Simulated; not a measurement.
# Sensitivity of the G0W0 gap of CsSnI3 (Pm-3m)

Aim: change settings of a G0W0 run on CsSnI3 (Pm-3m) and see what moves.

Main program and level: unnamed code; G0W0 on PBE, plane waves, norm-conserving pseudopotentials.

### Step 1. The starting structure

The structure is cubic, space group Pm-3m (No. 221). Conventional cell: a = 6.286 Å, b = 6.286 Å, c = 6.286 Å, α = 90.00°, β = 90.00°, γ = 90.00°. Nearest to Cs lie 12 I at 4.45 Å. Nearest to Sn lie 6 I at 3.14 Å. I has 2 Sn at 3.14 Å and 4 Cs at 4.45 Å nearest. Farther neighbours and most contacts between anions are not listed.

As a file:

```cif
data_structure
_symmetry_space_group_name_H-M 'Pm-3m'
_symmetry_Int_Tables_number 221
_cell_length_a 6.2862
_cell_length_b 6.2862
_cell_length_c 6.2862
_cell_angle_alpha 90.000
_cell_angle_beta 90.000
_cell_angle_gamma 90.000
_cell_volume 248.41
loop_
_atom_site_label
_atom_site_type_symbol
_atom_site_symmetry_multiplicity
_atom_site_Wyckoff_symbol
_atom_site_fract_x
_atom_site_fract_y
_atom_site_fract_z
_atom_site_occupancy
Cs1 Cs 1 b 0.50000 0.50000 0.50000 1
Sn1 Sn 1 a 0.00000 0.00000 0.00000 1
I1 I 3 d 0.50000 0.00000 0.00000 1
```

The cell and positions are those that the Materials Project relaxed with its own functionals (PBE, PBE+U or r2SCAN), kept fixed. Spin-orbit coupling is left out unless a step names it.

### Step 2. The base run: 2×2×2 mesh, 564 empty bands, screening to 100 eV, norm-conserving files

G0W0 replaces the xc potential by the self-energy, built once from these orbitals. Only a window of levels is corrected, while the sums run over the empty bands that the input names. This step takes norm-conserving files.

input.yaml

```yaml
crystal:
  lattice:
    - [6.286228, 0.0, 0.0]
    - [0.0, 6.286228, 0.0]
    - [0.0, 0.0, 6.286228]
  atoms:
    - { symbol: Cs, position: [0.5, 0.5, 0.5] }
    - { symbol: Sn, position: [0.0, 0.0, 0.0] }
    - { symbol: I, position: [0.5, 0.0, 0.0] }
    - { symbol: I, position: [0.0, 0.0, 0.5] }
    - { symbol: I, position: [0.0, 0.5, 0.0] }
kpoints:
  mp_grid: { grid: [2, 2, 2] }
hamiltonian:
  xc: pbe
  pseudopotentials: { kind: nc }
scf:
  occupations: { method: fixed }
gw:
  n_empty_bands: 564
  ecut_chi: 100
  qp_bands: [v2, c2]
  qp_kpoints: band_edges
  screening: { model: contour_deformation }
```

On the command line:

```sh
> dft run input.yaml --threads 3 --pin off --max-ram 92160MiB --backend cuda --events-out ev --progress --plain --runs-dir out --devices 1 --max-vram 13GiB
```

Numbers of over 12 decimals in the logs are rounded to 6 here.

The program printed:

```text
GPUs: using 1 of 1 available (devices: 1).
Engine: dft, x86_64-unknown-linux-gnu
Pseudopotentials: kind: nc
Pseudopotential: Cs, nc, valence charge 9, recommended cutoff 680.284656 eV (normal), Cs.nc.paw
Pseudopotential: Sn, nc, valence charge 14, recommended cutoff 979.609905 eV (normal), Sn.nc.paw
Pseudopotential: I, nc, valence charge 7, recommended cutoff 952.398519 eV (normal), I.nc.paw
Functional definition: PBE
  parameter kappa = 0.804
  parameter beta = 0.066725
  exchange = pbe_x(kappa = kappa, mu = beta*pi^2/3)
  correlation = pbe_c(beta = beta)
concurrent solve slots: 2 of 3 are kept, ahead of what memory takes: no pass of the eigensolver takes more rounds on 2
device memory: the entry about to start is reckoned to put 3.4 GiB on a device that reports 40.4 GiB free (of which the cap on the GPU budget leaves the run 13.0 GiB)
GPU FFT provider: cuFFT
GPU libraries: cuBLAS 13.8.2, cuFFT 12.4.0, cuSOLVER 12.3.4
Crystal: 5 atoms, lattice volume = 248.411 Å³
Basis set: ecut = 979.609905 eV, 17269 PW (Γ)
Bands: 27, of which v1, the nominal top of the filled ones, is band 22 counted from 1 (21 counted from 0)
Symmetry: 48 space group operations
Space group: Pm-3m (ITA 221), of the structure as read, at distance tolerance 6.3e-5 Å
k-points: 4 of 8
Non-local potential: Cs, projectors of the file, l = 0: 2, l = 1: 2, l = 2: 2, l = 3: 2
Non-local potential: Sn, projectors of the file, l = 0: 3, l = 1: 3, l = 2: 2, l = 3: 2
Non-local potential: I, projectors of the file, l = 0: 2, l = 1: 2, l = 2: 2, l = 3: 2
Initial density: superposition of atomic densities (chi_scale 0.1, normalization cell, long waves kept (reshape's long-wave potential 0.00 eV rms))
Initial wavefunctions: pseudopotential atomic-orbital guess
GPU buffer pool allocated for 373248 grid points (all kernels)
GPU transforms: local potential and band sums: pruned to the plane-wave sphere, on 72×72×72
Functional: x = pbe(κ = 0.804, μ = 0.219515), c = pbe(β = 0.066725)
SCF iter   1: F=—  HF=-3904.113432 eV  |F-HF|=—  |Δ(HF+E_count)|=         —  Δρ=1.49e-2  dr2=1.55e0  ethr=3.10e-3  ⟨swp⟩=7.0  Hψ=568  notcnv=0  defer=12
preconditioner: auto → Resta (q_TF=auto, 2.045 Å⁻¹)  ε∞=3.3  [insulator: Δε(μ)=0.493 eV  Ē_g=8.786 eV  n_scr=32 (ndim 8)  ℏωp=13.3 eV  f_vac=0.006  ε∞_Penn≈3.3]
SCF iter   2: F=—  HF=-3903.609502 eV  |F-HF|=—  |Δ(HF+E_count)|=   5.04e-1  Δρ=7.92e-3  dr2=5.71e-1  ethr=3.10e-3  ⟨swp⟩=3.8  Hψ=176  notcnv=0  defer=10
SCF iter   3: F=—  HF=-3903.364764 eV  |F-HF|=—  |Δ(HF+E_count)|=   2.45e-1  Δρ=2.25e-3  dr2=1.53e-2  ethr=1.30e-3  ⟨swp⟩=4.8  Hψ=229  notcnv=0  defer=9
SCF iter   4: F=—  HF=-3903.364555 eV  |F-HF|=—  |Δ(HF+E_count)|=   2.09e-4  Δρ=4.50e-4  dr2=1.34e-3  ethr=3.49e-5  ⟨swp⟩=4.0  Hψ=248  notcnv=0  defer=11
[...]
concurrent solve slots: 2 of 3 are kept, ahead of what memory takes: no pass of the eigensolver takes more rounds on 2
device memory: the entry about to start is reckoned to put 5.9 GiB on a device that reports 40.2 GiB free (of which the cap on the GPU budget leaves the run 13.0 GiB)
NSCF: frozen V_eff on 4 k-points
G₀W₀ screening: q 1/4
[... further progress lines ...]
SCF converged after 8 iterations
Free energy (F): -3903.364615 eV
Harris-Foulkes:  -3903.364615 eV  (|F-HF|=4.51e-8)
Internal energy: -3903.364615 eV  (E = F + TS)
E sigma→0 (E₀):  -3903.364615 eV
Fermi energy:    3.765370 eV
--- Per-component energies (eV) ---
  E_band       = -287.047854
  E_kinetic    = 1751.441238
  E_local      = -2539.605832  (includes V_loc(G=0)·N_el)
  E_nonlocal   = -892.161592
  E_hartree    = 1068.254781
  E_xc         = -1169.032119
  E_vxc        = -743.232272  (∫ρ·V_xc dr)
  E_ewald      = -2122.261091
  E_smearing   = -0.000000  (= −TS)
  E_closure    = -0.000000  (closes the sum)
  Σ components = -3903.364615   (vs F -3903.364615, Δ=0.00e0)
--- Band table (eV) ---
  k-point 0: bands = [... 18 lower, 1.7590, 1.8955, 1.8955, 1.8955, 6.1782, 7.1845, 7.1845, 7.4934, ... 1 higher]
  k-point 1: bands = [... 18 lower, 1.6116, 1.7889, 1.7889, 2.3570, 4.9068, 7.6687, 7.9096, 8.0392, ... 1 higher]
  k-point 2: bands = [... 18 lower, 1.4680, 1.5305, 2.3078, 3.0671, 4.5979, 4.5979, 7.7383, 8.1811, ... 1 higher]
  k-point 3: bands = [... 18 lower, 2.3222, 2.3222, 2.3222, 3.7654, 4.1696, 4.1696, 4.1696, 7.0114, ... 1 higher]
--- G₀W₀: contour deformation, 8 samples at zero and on the imaginary axis and 1 off it, 8 q-points, 564 empty bands' worth ---
  eigenvalues of the whole cell's RPA ε∞ on this k-mesh (on a slab, of 1 + 4πα/V) = 175.4660, 175.4660, 175.4660; static W/v taken at q = 0 is 0.005699
  bands read: the sum over 586 bands ends inside a degenerate multiplet in 2 slots, whose members it reads at an even weight; the widest, k=0: bands 585 to 587 (counted from 1) at 2/3 each
  gw.qp_kpoints: band_edges: 4 of 4 stored k-points solved, in 1 pass; an edge of the gap read off the rows below is read off those points alone
    ik  band        ε_KS         Σx   Σc(E_QP)       V_xc       Z   E_QP_lin       E_QP  E_QP is
     0    21      1.8955   -16.9250     2.4210   -13.9389  0.7077     1.3104     1.3304  root
     0    22      1.8955   -16.9250     2.4210   -13.9389  0.7077     1.3104     1.3304  root
     0    23      6.1782    -3.5298    -3.5410    -6.9876  0.7779     6.0952     6.0949  root
     0    24      7.1845    -3.1122    -3.5360    -6.6365  0.7753     7.1727     7.1727  root
     1    21      1.7889   -16.6928     2.4846   -13.6164  0.7062     1.1731     1.1971  root
     1    22      2.3570   -17.1766     1.8158   -14.9412  0.7165     1.9272     1.9373  root
     1    23      4.9068    -7.8970    -3.9043   -11.9327  0.7268     5.0389     5.0382  root
     1    24      7.6687    -4.7766    -3.6987    -8.5731  0.7714     7.7667     7.7664  root
[...]
3    21      2.3222   -17.3288     2.3906   -14.3727  0.7142     1.7367     1.7567  root
     3    22      3.7654   -16.9935     1.0793   -15.5921  0.7325     3.4387     3.4432  root
     3    23      4.1696    -7.5316    -3.7365   -11.3757  0.7370     4.2777     4.2773  root
     3    24      4.1696    -7.5316    -3.7365   -11.3757  0.7370     4.2777     4.2773  root
```

Run time: 15 s. Hardware: 1 × NVIDIA H100 80GB HBM3 (shared by 6 runs) with 3 threads of AMD EPYC 7R13 (Zen 3), shared host; peak memory 2.5 GiB; 18 s of CPU time.

The column dr2 measures how far the density is from self-consistency, as an energy; F and HF (Harris–Foulkes) agree once it is small.

This step gave:

| Property | Result |
| --- | --- |
| bands summed | 586 |
| RPA ε∞ on this mesh (eigenvalues) | 175.5, 175.5, 175.5 |
| plane waves in the screening matrix | 587 |
| q-points in the mesh | 8 |
| G0W0 gap on the mesh | 0.8340 eV |
| k of the valence top | -0.5, -0.5, -0.5 |
| k of the conduction bottom | -0.5, -0.5, -0.5 |
| starting gap on the mesh | 0.4043 eV |
| Z at the valence top | 0.7325 |
| Z at the conduction bottom | 0.7370 |
| least direct G0W0 gap on the computed points | 0.8340 eV |

The gap on the mesh goes from 0.40 eV to 0.83 eV, a correction of +0.43 eV. Between the two edge states, bare exchange in place of the xc potential would open the gap by 5.25 eV, and correlation takes back 4.82 eV.

### Step 3. Variant: norm-conserving files, smooth pair densities

Edit input.yaml of step 2 so:

```diff
@@ -19,4 +19,4 @@
 gw:
-  n_empty_bands: 564
-  ecut_chi: 100
+  n_empty_bands: 403
+  ecut_chi: 80
   qp_bands: [v2, c2]
@@ -24 +24,2 @@
   screening: { model: contour_deformation }
+  pair_densities: pseudo
```

The program printed:

```text
GPUs: using 1 of 1 available (devices: 1).
[...]
GPU FFT provider: cuFFT
GPU libraries: cuBLAS 13.8.2, cuFFT 12.4.0, cuSOLVER 12.3.4
Crystal: 5 atoms, lattice volume = 248.411 Å³
Basis set: ecut = 979.609905 eV, 17269 PW (Γ)
Bands: 27, of which v1, the nominal top of the filled ones, is band 22 counted from 1 (21 counted from 0)
[... 1 set-up line as in the run before ...]
[...]
k-points: 4 of 8
[...]
GPU buffer pool allocated for 373248 grid points (all kernels)
[...]
SCF iter   1: F=—  HF=-3904.113432 eV  |F-HF|=—  |Δ(HF+E_count)|=         —  Δρ=1.49e-2  dr2=1.55e0  ethr=3.10e-3  ⟨swp⟩=7.0  Hψ=568  notcnv=0  defer=12
[...]
SCF iter   8: F=-3903.364615 eV  HF=-3903.364615 eV  |F-HF|=4.51e-8  |Δ(HF+E_count)|=   4.14e-7  Δρ=3.22e-6  dr2=2.73e-8  ethr=2.27e-10  ⟨swp⟩=21.2  Hψ=949  notcnv=0
SCF 1 converged in 8 iterations: F = -3903.364615 eV  dr2 = 2.73e-8
[...]
NSCF: frozen V_eff on 4 k-points
[...]
G₀W₀ screening: q 1/4
[... further progress lines ...]
SCF converged after 8 iterations
Free energy (F): -3903.364615 eV
[...]
Internal energy: -3903.364615 eV  (E = F + TS)
E sigma→0 (E₀):  -3903.364615 eV
Fermi energy:    3.765370 eV
[...]
--- Band table (eV) ---
  k-point 0: bands = [... 18 lower, 1.7590, 1.8955, 1.8955, 1.8955, 6.1782, 7.1845, 7.1845, 7.4934, ... 1 higher]
  k-point 1: bands = [... 18 lower, 1.6116, 1.7889, 1.7889, 2.3570, 4.9068, 7.6687, 7.9096, 8.0392, ... 1 higher]
  k-point 2: bands = [... 18 lower, 1.4680, 1.5305, 2.3078, 3.0671, 4.5979, 4.5979, 7.7383, 8.1811, ... 1 higher]
  k-point 3: bands = [... 18 lower, 2.3222, 2.3222, 2.3222, 3.7654, 4.1696, 4.1696, 4.1696, 7.0114, ... 1 higher]
[...]
0    21      1.8955   -14.0814     2.4817   -10.9981  0.7066     1.2711     1.2939  root
     0    22      1.8955   -14.0814     2.4817   -10.9981  0.7066     1.2711     1.2939  root
     0    23      6.1782    -2.3531    -3.5347    -5.7408  0.7777     6.0321     6.0312  root
     0    24      7.1845    -2.5973    -3.5130    -6.0533  0.7747     7.1275     7.1274  root
     1    21      1.7889   -13.9709     2.5444   -10.7988  0.7051     1.1348     1.1612  root
     1    22      2.3570   -13.9082     1.8691   -11.6729  0.7159     1.9824     1.9907  root
     1    23      4.9068    -5.8364    -3.9338   -10.1634  0.7269     5.3108     5.3000  root
     1    24      7.6687    -3.1817    -3.6818    -6.8774  0.7711     7.6826     7.6826  root
[...]
3    21      2.3222   -14.2949     2.4551   -11.2232  0.7128     1.6819     1.7055  root
     3    22      3.7654   -13.3471     1.1449   -11.9818  0.7321     3.5430     3.5449  root
     3    23      4.1696    -5.6321    -3.7598    -9.7470  0.7371     4.5314     4.5247  root
     3    24      4.1696    -5.6321    -3.7598    -9.7470  0.7371     4.5314     4.5247  root
```

Wall time 15 s (1 × NVIDIA H100 80GB HBM3 (shared by 6 runs) with 3 threads); peak memory 1.9 GiB.

The G0W0 gap on the mesh is 0.980 eV.

Against the base:

```
              setting  base  variant
          empty bands   564      403
screening cutoff (eV)   100       80
       pair densities     -   pseudo
```

```
                                    quantity  variant   base
                    starting gap on the mesh    0.404  0.404
                        G0W0 gap on the mesh    0.980  0.834
least direct G0W0 gap on the computed points    0.980  0.834
                        Z at the valence top    0.732  0.733
                  Z at the conduction bottom    0.737  0.737
```

### Step 4. Results

| Quantity | Value |
| --- | --- |
| base | 0.83 eV, 15 s |
| norm-conserving files, smooth pair densities | 0.98 eV, 15 s |

In words: Norm-conserving files, smooth pair densities: the gap moves by +0.15 eV. The variant differs from the base in empty bands, screening cutoff and pair densities together, so the change can't be laid to one of them. All runs here use a coarse mesh and modest cutoffs; they test settings and are not final values. The 2×2×2 mesh is coarse for this cell (its supercell is 13 Å along the shortest edge). The RPA ε∞ on it, from the PBE start, is 175.47; such meshes misread the long-range screening, most where the gap is narrow. This is the ideal cubic cell; many perovskites, halides above all, are cubic only on average, and local tilts or off-centring can widen the gap. On this mesh the RPA ε∞ passes 90, more than nearly any semiconductor shows; a coarse mesh does this where one point with a narrow direct gap carries much weight. The screening is then too strong, and the G0W0 gap should not be taken as the material's. The many-body steps are scalar-relativistic: spin-orbit coupling is not in them.

[Paths, hosts, dates, memory and timing lines, banners, echoed tables and standing remarks are left out of the program output.]

[Logs are printed without paths, hosts, clocks, repeated set-up lines and the standing remarks that a program may print on its own settings, such as how far it seeks lower states.]

[Runs of the session that timed out or met a known fault of the program may be left out.]

[Cells called generated may have been cut or substituted from an entry of the Crystallography Open Database or the Materials Project.]

[Hosts, paths, dates, database ids (printed as entryN), source tags and the programs' standing remarks are cut or masked in the printed files.]
